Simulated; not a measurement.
**The substitutional impurity Ca_Sn in SnO2 (P4_2/mnm) at charge −2**

How does the lattice of SnO2 (P4_2/mnm) respond to Ca_Sn at charge −2, and which states lie at the filling edge? The model is a cell of 72 host atoms with 1 Sn taken out and 1 Ca put in.

Calculated with an electronic-structure code; plane-wave PAW DFT, r2SCAN and PBEsol; relaxation and single points of a defect supercell at fixed charge in a uniform background.

### 1. Starting point

The cell holds 72 atoms: 23 Sn, 48 O and 1 Ca. Cell: a = 9.516 Å, b = 9.516 Å, c = 9.602 Å, α = 90.0°, β = 90.0°, γ = 90.0°. It derives from SnO2 (space group P4_2/mnm). Nearest the centre at fractional (0.500, 0.500, 0.667): Ca68 at 0.00 Å, O71 at 2.06 Å, O18 at 2.06 Å, O28 at 2.07 Å, O45 at 2.07 Å, O34 at 2.07 Å, O51 at 2.07 Å, Sn62 at 3.20 Å. The cell carries charge −2.

As a file:

```xyz
72
Lattice="9.5155 0.0000 0.0000 0.0000 9.5155 0.0000 0.0000 0.0000 9.6020" Properties=species:S:1:pos:R:3 pbc="T T T"
Sn    2.3789    2.3789    1.6003
Sn    0.0000    0.0000    0.0000
O     0.9233    3.8345    1.6003
O     3.8345    0.9233    1.6003
O     1.4556    1.4556    0.0000
O     3.3022    3.3022    0.0000
Sn    2.3789    2.3789    4.8010
Sn    0.0000    0.0000    3.2007
O     0.9233    3.8345    4.8010
O     3.8345    0.9233    4.8010
O     1.4556    1.4556    3.2007
O     3.3022    3.3022    3.2007
Sn    2.3789    2.3789    8.0017
Sn    0.0000    0.0000    6.4014
O     0.9233    3.8345    8.0017
O     3.8345    0.9233    8.0017
O     1.4556    1.4556    6.4014
O     3.3022    3.3022    6.4014
Sn    2.3789    7.1366    1.6003
Sn    0.0000    4.7578    0.0000
O     0.9233    8.5922    1.6003
O     3.8345    5.6810    1.6003
O     1.4556    6.2134    0.0000
O     3.3022    8.0599    0.0000
Sn    2.3789    7.1366    4.8010
Sn    0.0000    4.7578    3.2007
O     0.9233    8.5922    4.8010
O     3.8345    5.6810    4.8010
O     1.4556    6.2134    3.2007
O     3.3022    8.0599    3.2007
Sn    2.3789    7.1366    8.0017
Sn    0.0000    4.7578    6.4014
O     0.9233    8.5922    8.0017
O     3.8345    5.6810    8.0017
O     1.4556    6.2134    6.4014
O     3.3022    8.0599    6.4014
Sn    7.1366    2.3789    1.6003
Sn    4.7578    0.0000    0.0000
O     5.6810    3.8345    1.6003
O     8.5922    0.9233    1.6003
O     6.2134    1.4556    0.0000
O     8.0599    3.3022    0.0000
Sn    7.1366    2.3789    4.8010
Sn    4.7578    0.0000    3.2007
O     5.6810    3.8345    4.8010
O     8.5922    0.9233    4.8010
O     6.2134    1.4556    3.2007
O     8.0599    3.3022    3.2007
Sn    7.1366    2.3789    8.0017
Sn    4.7578    0.0000    6.4014
O     5.6810    3.8345    8.0017
O     8.5922    0.9233    8.0017
O     6.2134    1.4556    6.4014
O     8.0599    3.3022    6.4014
Sn    7.1366    7.1366    1.6003
Sn    4.7578    4.7578    0.0000
O     5.6810    8.5922    1.6003
O     8.5922    5.6810    1.6003
O     6.2134    6.2134    0.0000
O     8.0599    8.0599    0.0000
Sn    7.1366    7.1366    4.8010
Sn    4.7578    4.7578    3.2007
O     5.6810    8.5922    4.8010
O     8.5922    5.6810    4.8010
O     6.2134    6.2134    3.2007
O     8.0599    8.0599    3.2007
Sn    7.1366    7.1366    8.0017
Ca    4.7578    4.7578    6.4014
O     5.6810    8.5922    8.0017
O     8.5922    5.6810    8.0017
O     6.2134    6.2134    6.4014
O     8.0599    8.0599    6.4014
```

The host's dielectric constants go in as inputs: (4.60, 4.60, 4.91) for the electrons alone, (13.48, 13.48, 10.42) with the ions, from a response run on this crystal (DFPT, PBEsol) at that run's own cell.

The cell's shortest repeat is 9.5 Å.

### 2. Relaxation, r2SCAN

Each atom starts 0.05 Å or so off its site in a random direction: a symmetric start keeps its symmetry, and would miss off-centre moves and Jahn–Teller distortions. Forces are taken at one point at (¼, ¼, ¼). The cell holds 2 electrons more than the neutral one, with a uniform background that keeps it neutral on the whole.

The input, qm2.relax/input.yaml:

```yaml
crystal:
  lattice:
    - [4.75775154, 0.0, 0.0]
    - [0.0, 4.75775154, 0.0]
    - [0.0, 0.0, 3.20068146]
  atoms:
    - { symbol: Sn, position: [0.5, 0.5, 0.5] }
    - { symbol: Sn, position: [0.0, 0.0, 0.0] }
    - { symbol: O, position: [0.19405723, 0.80594277, 0.5] }
    - { symbol: O, position: [0.80594277, 0.19405723, 0.5] }
    - { symbol: O, position: [0.30594277, 0.30594277, 0.0] }
    - { symbol: O, position: [0.69405723, 0.69405723, 0.0] }
  supercell: [2, 2, 3]
  defects: [{ substitution: { at: 67, symbol: Ca } }]
total_charge: -2
basis:
  ecutwfc: 500
  xc_grid: 2
hamiltonian:
  xc: r2scan
  pseudopotentials: { kind: paw, paw: { folder: soft_1 } }
kpoints:
  mp_grid: { grid: [1, 1, 1], shift: [0.25, 0.25, 0.25] }
scf:
  occupations: { method: fixed }
  max_iter: 80
output:
  forces: true
  charged_corrections: { epsilon: [4.6, 4.6, 4.91], static_epsilon: [13.48, 13.48, 10.42] }
relax:
  f_tol: 0.02
  max_steps: 80
  random_displacement: { amplitude: 0.05, seed: 2109 }
checkpoint:
  write: "../qm2.relax.run"
  compress: false
  write_wavefunctions: true
  write_every: 100000
```

Started as:

```console
$ dft run input.yaml --threads 8 --pin off --max-ram 15073MiB --backend cpu --events-out ev --progress --plain --runs-dir out
```

Numbers of over 12 decimals in the logs are rounded to 6 here.

Output:

```text
[... repeated set-up lines and file paths are left out, and long positions are rounded to six places ...]
Engine: dft, aarch64-unknown-linux-gnu
Pseudopotentials: kind: paw
Pseudopotential: Sn, paw, valence charge 14, recommended cutoff 500 eV (meta_gga), soft_1/Sn.paw
Pseudopotential: O, paw, valence charge 6, recommended cutoff 500 eV (meta_gga), soft_1/O.paw
Pseudopotential: Ca, paw, valence charge 10, recommended cutoff 500 eV (meta_gga), soft_1/Ca.paw
Functional definition: r2SCAN
  parameter k0 = 0.174
  parameter k1 = 0.065
  parameter a1 = 4.9479
  exchange = r2scan_x(k0 = k0, k1 = k1, a1 = a1)
  correlation = r2scan_c
Crystal: 72 atoms, lattice volume = 869.415 Å³
Basis set: ecut = 500 eV, 22119 PW (Γ), exchange–correlation on 144×144×144 points (8 copies of the dense FFT grid, shifted against one another)
Bands: 383, of which v1, the nominal top of the filled ones, is band 311 counted from 1 (310 counted from 0)
Symmetry: 1 space group operations
k-points: 1
Non-local potential: Sn, projectors of the file, l = 0: 2, l = 1: 2, l = 2: 2, l = 3: 1
Non-local potential: O, projectors of the file, l = 0: 2, l = 1: 2, l = 2: 1
Non-local potential: Ca, projectors of the file, l = 0: 3, l = 1: 2, l = 2: 2
PAW form: soft (Blöchl's): semilocal exchange-correlation on the pseudo side does not see the compensation charge
PAW frozen core: Sn, regenerated for the run's functional (the file was generated under x = pbe(κ = 0.804, μ = 0.219515), c = pbe(β = 0.066725))
PAW frozen core: O, regenerated for the run's functional (the file was generated under x = pbe(κ = 0.804, μ = 0.219515), c = pbe(β = 0.066725))
PAW frozen core: Ca, regenerated for the run's functional (the file was generated under x = pbe(κ = 0.804, μ = 0.219515), c = pbe(β = 0.066725))
PAW one-centre angular grid: Sn, 590 points (default); XC on 160 Gauss nodes
PAW one-centre angular grid: O, 302 points (default); XC on 160 Gauss nodes
PAW one-centre angular grid: Ca, 302 points (default); XC on 160 Gauss nodes
Initial density: superposition of atomic densities (chi_scale 0.1, normalization cell, long waves kept (reshape's long-wave potential 0.13 eV rms))
Initial wavefunctions: pseudopotential atomic-orbital guess
Functional: x = r2scan, c = r2scan; τ floored in thin density (d = 2e-4 eV/Å³)
SCF iter   1: F=—  HF=-167998.100184 eV  |F-HF|=—  |Δ(HF+E_count)|=         —  Δρ=8.07e-2  dr2=6.60e1  dr2_τ=6.34e0  ethr=3.10e-3  ⟨swp⟩=6.0  Hψ=1238  notcnv=0  defer=68
preconditioner: auto → Resta (q_TF=auto, 2.580 Å⁻¹)  ε∞=3.2  [insulator: Δε(μ)=3.129 eV  Ē_g=20.979 eV  n_scr=250 (ndim 8)  ℏωp=31.4 eV  f_vac=0.000  ε∞_Penn≈3.2]
SCF iter   2: F=—  HF=-167989.366721 eV  |F-HF|=—  |Δ(HF+E_count)|=    8.73e0  Δρ=4.09e-2  dr2=1.10e1  dr2_τ=8.23e-1  ethr=3.10e-3  ⟨swp⟩=3.0  Hψ=734  notcnv=0  defer=69
SCF iter   3: F=—  HF=-167990.021659 eV  |F-HF|=—  |Δ(HF+E_count)|=   6.55e-1  Δρ=1.30e-2  dr2=1.34e0  dr2_τ=1.16e-1  ethr=1.77e-3  ⟨swp⟩=3.0  Hψ=632  notcnv=0  defer=69
SCF iter   4: F=—  HF=-167990.097783 eV  |F-HF|=—  |Δ(HF+E_count)|=   7.61e-2  Δρ=3.94e-3  dr2=1.05e-1  dr2_τ=1.19e-2  ethr=2.16e-4  ⟨swp⟩=2.0  Hψ=729  notcnv=0  defer=70
SCF iter   5: F=—  HF=-167990.113190 eV  |F-HF|=—  |Δ(HF+E_count)|=   1.54e-2  Δρ=2.18e-3  dr2=3.32e-2  dr2_τ=4.13e-3  ethr=1.68e-5  ⟨swp⟩=3.0  Hψ=499  notcnv=0  defer=70
SCF iter   6: F=—  HF=-167990.108310 eV  |F-HF|=—  |Δ(HF+E_count)|=   4.88e-3  Δρ=4.35e-4  dr2=1.13e-3  dr2_τ=1.25e-4  ethr=5.34e-6  ⟨swp⟩=2.0  Hψ=567  notcnv=0  defer=70
SCF iter   7: F=—  HF=-167990.110041 eV  |F-HF|=—  |Δ(HF+E_count)|=   1.73e-3  Δρ=1.59e-4  dr2=1.88e-4  dr2_τ=1.75e-5  ethr=1.82e-7  ⟨swp⟩=2.0  Hψ=626  notcnv=0  defer=70
SCF iter   8: F=—  HF=-167990.110061 eV  |F-HF|=—  |Δ(HF+E_count)|=   2.05e-5  Δρ=9.00e-5  dr2=5.78e-5  dr2_τ=7.17e-6  ethr=3.02e-8  ⟨swp⟩=2.0  Hψ=491  notcnv=0  defer=70
SCF iter   9: F=-167990.110053 eV  HF=-167990.110053 eV  |F-HF|=5.28e-7  |Δ(HF+E_count)|=   8.50e-6  Δρ=1.53e-5  dr2=1.49e-6  dr2_τ=1.25e-7  ethr=1.61e-9  ⟨swp⟩=3.0  Hψ=1327  notcnv=0
SCF 1 converged in 9 iterations: F = -167990.110053 eV  dr2 = 1.49e-6
  greatest PAW one-centre occupation: 0.996 electrons in one spin orbital (limit 2), on the Ca atom at site 67 (counted from 0), in its partial waves of l = 0
relax step   1: F+E_penalty+E_count = -167990.11005337 eV  Δ(F+E_penalty+E_count) = +0.000e0 eV  max|allowed force component| = 4.212e0 eV/Å  Δτ_max = 0.0000 Å  (9 SCF iters, dr2 threshold 1.00e-5 eV, accepted)
[... the SCF cycles and remarks between the steps are left out from here to the last step ...]
relax step   2: F+E_penalty+E_count = -167993.46148504 eV  Δ(F+E_penalty+E_count) = -3.351e0 eV  max|allowed force component| = 8.994e-1 eV/Å  Δτ_max = 0.1837 Å  (7 SCF iters, dr2 threshold 1.00e-4 eV, accepted)
relax step   3: F+E_penalty+E_count = -167993.89440437 eV  Δ(F+E_penalty+E_count) = -4.329e-1 eV  max|allowed force component| = 1.517e-1 eV/Å  Δτ_max = 0.1051 Å  (6 SCF iters, dr2 threshold 5.06e-5 eV, accepted)
relax step   4: F+E_penalty+E_count = -167993.89679713 eV  Δ(F+E_penalty+E_count) = -2.393e-3 eV  max|allowed force component| = 1.266e-2 eV/Å  Δτ_max = 0.0082 Å  (5 SCF iters, dr2 threshold 1.44e-6 eV, accepted)
iter 1 solved again at ethr=1.61e-10 eV; its pass at ethr=3.10e-3 eV (dr2=1.00e-6 eV) is discarded
SCF iter   1: F=—  HF=-167993.896797 eV  |F-HF|=—  |Δ(HF+E_count)|=         —  Δρ=1.18e-5  dr2=1.00e-6  dr2_τ=1.30e-7  ethr=1.61e-10  ⟨swp⟩=1.0  Hψ=957  notcnv=0  defer=68
SCF iter   2: F=—  HF=-167993.896797 eV  |F-HF|=—  |Δ(HF+E_count)|=   1.55e-7  Δρ=6.09e-6  dr2=2.81e-7  dr2_τ=2.61e-8  ethr=1.61e-10  ⟨swp⟩=2.0  Hψ=464  notcnv=0  defer=68
SCF iter   3: F=-167993.896797 eV  HF=-167993.896797 eV  |F-HF|=2.51e-8  |Δ(HF+E_count)|=   1.85e-7  Δρ=3.23e-6  dr2=7.96e-8  dr2_τ=8.17e-9  ethr=1.61e-11  ⟨swp⟩=4.0  Hψ=1120  notcnv=0
SCF 5 converged in 3 iterations: F = -167993.896797 eV  dr2 = 7.96e-8
relax step   5: F+E_penalty+E_count = -167993.89679745 eV  Δ(F+E_penalty+E_count) = -3.175e-7 eV  max|allowed force component| = 1.267e-2 eV/Å  Δτ_max = 0.0000 Å  (3 SCF iters, accepted)
NSCF: frozen V_eff on 1 k-points
the band table was solved once a step of the walk had ended and its energy, with any forces and stress, was formed, with the checks that follow a solve (1665 applications of the Hamiltonian). They found nothing against the state; [...]
iter 1 solved again at ethr=1.28e-11 eV; its pass at ethr=3.10e-3 eV (dr2=7.98e-8 eV) is discarded
SCF iter   1: F=—  HF=-167993.896797 eV  |F-HF|=—  |Δ(HF+E_count)|=         —  Δρ=3.23e-6  dr2=7.96e-8  dr2_τ=8.17e-9  ethr=1.28e-11  ⟨swp⟩=1.0  Hψ=1065  notcnv=0
SCF iter   2: F=-167993.896797 eV  HF=-167993.896797 eV  |F-HF|=1.74e-8  |Δ(HF+E_count)|=   2.56e-8  Δρ=1.86e-6  dr2=2.79e-8  dr2_τ=1.95e-9  ethr=1.28e-11  ⟨swp⟩=4.0  Hψ=889  notcnv=0
SCF 6 converged in 2 iterations: F = -167993.896797 eV  dr2 = 2.79e-8
NSCF: frozen V_eff on 1 k-points
the band table was solved once a step of the walk had ended and its energy, with any forces and stress, was formed, with the checks that follow a solve (1220 applications of the Hamiltonian). They found nothing against the state; [...]
SCF converged after 2 iterations
Free energy (F): -167993.896797 eV
Harris-Foulkes:  -167993.896797 eV  (|F-HF|=1.74e-8)
Internal energy: -167993.896797 eV  (E = F + TS)
E sigma→0 (E₀):  -167993.896797 eV
Fermi energy:    8.808750 eV
--- Per-component energies (eV) ---
  E_band       = -1988.773035
  E_kinetic    = 12387.722112
  E_local      = -38369.242326  (includes V_loc(G=0)·N_el)
  E_nonlocal   = 5929.632861
  E_hartree    = 17375.180635
  E_xc         = -6192.672603
  E_vxc        = -7043.044023  (∫ρ·V_xc dr)
  E_paw        = -109999.860958  (= ΣΔE_a)
  E_vpaw       = -10085.457983  (= ΣTr[D̂ρ^β])
  E_aug_tail   = 0.014887  (compensation charges beyond the density's cutoff)
  E_vtau       = 441.239236  (kinetic-family band-sum trace: ∫τ·v_τ [+ j·A + Jᵃ·Aᵃ] dr)
  E_ewald      = -49139.829954
  E_core_change = 15.158548  (= ΣΔE_core)
  E_smearing   = -0.000000  (= −TS)
  E_closure    = 0.000000  (closes the sum)
  E_deformation_potential = -35.297367  (in the stress; not in F)
  Σ components = -167993.896797   (vs F -167993.896797, Δ=0.00e0)
--- Forces (eV/Å), atoms counted from 1 ---
  atom   1  Sn    -0.00515918    -0.00043067    -0.00082093
  atom   2  Sn     0.00116940    -0.00193726     0.01266535
  [... 15 atoms left out ...]
  atom  18  O      0.00209482     0.00212655    -0.00684634
  [... 9 atoms left out ...]
  atom  28  O      0.00699413    -0.00733190     0.00886859
  [... 5 atoms left out ...]
  atom  34  O      0.00690324    -0.00394295    -0.00484083
  [... 10 atoms left out ...]
  atom  45  O     -0.00981159     0.00533902     0.00835612
  [... 5 atoms left out ...]
  atom  51  O     -0.00484968     0.00355837    -0.00542228
  [... 1 atom left out ...]
  atom  53  O      0.00312008     0.00010387    -0.00110667
  [... 2 atoms left out ...]
  atom  56  Sn     0.00135614    -0.00074588    -0.00050094
  [... 5 atoms left out ...]
  atom  62  Sn     0.00017424     0.00117725     0.00087052
  [... 5 atoms left out ...]
  atom  68  Ca    -0.00530308    -0.00038051    -0.00310930
  [... 2 atoms left out ...]
  atom  71  O      0.00248270     0.00104758     0.00670016
  [... 1 atom left out ...]
  max |Σ_I F_I| component: 3.49e-3 eV/Å
--- Charged-cell corrections in eV (Makov–Payne, q = -2.000 e, ε = [13.480, 13.480, 10.420]) ---
  F (periodic)     = -167993.896797  (uncorrected; the corrections below are reported, never added to it)
  E_corr1          = +0.687518  (monopole, q²α_M/2ε̄L, of the cell on which ε is isotropic)
  F Makov-Payne    = -167993.209280  (F + E_corr1; no measured alignment; for a localised charge, not one spread in a band: unchecked)
  no potential alignment in this run, which stands beside a crystal: run the host's input off dft write-host-input, and read the two finished runs by dft place-levels (neither reads a slab, a wire or a sheet, whose cell leaves a vacuum)
--- Band table (eV) ---
  k-point 0: bands = ["-28.5993", "-12.9521", "-12.9233", "-12.8414", [... 375 left out ...] "20.7091", "20.7706", "20.8279", "20.8688"]
--- Relaxed structure (5 steps of the walk, 5 accepted, 0 SCFs on fresh bases) ---
  F+E_penalty+E_count = -167993.89679745 eV   max|allowed force component| = 1.267e-2 eV/Å
  atoms:
    - { symbol: Sn, position: [0.251297, 0.250818, 0.166761] }
    - { symbol: Sn, position: [0.000870, 0.000479, 0.000130] }
    [... 15 atoms left out ...]
    - { symbol: O, position: [0.338027, 0.337425, 0.666797] }
    [... 9 atoms left out ...]
    - { symbol: O, position: [0.397808, 0.603522, 0.483290] }
    [... 5 atoms left out ...]
    - { symbol: O, position: [0.397691, 0.603366, 0.850087] }
    [... 10 atoms left out ...]
    - { symbol: O, position: [0.604211, 0.397518, 0.483204] }
    [... 5 atoms left out ...]
    - { symbol: O, position: [0.604050, 0.397409, 0.850205] }
    [... 1 atom left out ...]
    - { symbol: O, position: [0.654357, 0.152781, 0.666746] }
    [... 2 atoms left out ...]
    - { symbol: Sn, position: [0.500848, 0.500452, -0.000629] }
    [... 5 atoms left out ...]
    - { symbol: Sn, position: [0.500911, 0.500485, 0.334055] }
    [... 5 atoms left out ...]
    - { symbol: Ca, position: [0.501043, 0.500379, 0.666712] }
    [... 2 atoms left out ...]
    - { symbol: O, position: [0.663763, 0.663510, 0.666651] }
    [... 1 atom left out ...]
```

The job ended after 97 s (8 threads of Arm Neoverse V1, shared host; peak memory 2.8 GiB; 12 min of CPU time).

Step by step:

```csv
step,energy less that of the first step (eV),largest force component (eV/Å)
1,0.0000,4.2115
2,-3.3514,0.8994
3,-3.7844,0.1517
4,-3.7867,0.0127
5,-3.7867,0.0127
```

The atoms that moved most (Å, from the sites as typed, ahead of the random displacement, the mean shift of all atoms taken out):

```csv
atom,dx,dy,dz,length
O45,0.060,-0.056,-0.162,0.181
O51,0.058,-0.057,0.161,0.181
O28,-0.058,0.058,-0.161,0.180
O34,-0.059,0.056,0.160,0.180
O71,0.094,0.096,-0.001,0.134
O18,-0.094,-0.096,0.001,0.134
O48,0.062,-0.043,-0.026,0.080
O42,0.062,-0.042,0.025,0.079
```

The largest force component ends at 0.0127 eV/Å, within the tolerance of 0.02 eV/Å. The energy fell by 3.79 eV, counted from the randomly displaced start.

Neighbours of Ca68 at the end:

```csv
atom,distance (Å)
O71,2.192
O18,2.193
O51,2.242
O45,2.242
O34,2.242
O28,2.243
Sn62,3.194
Sn56,3.194
```

(Continued in part 2 of 2.)

[Logs are printed without paths, hosts, clocks, repeated set-up lines and the standing remarks that a program may print on its own settings, such as how far it seeks lower states.]

[Hosts, paths, dates, database ids (printed as entryN), source tags and the programs' standing remarks are cut or masked in the printed files.]

[A defect's name tells the site on which it was built; relaxed atoms can leave that site.]

[For some hosts the program warned that the k-mesh of the response run may be too coarse for force constants and the static dielectric constant; such warnings are not shown here.]
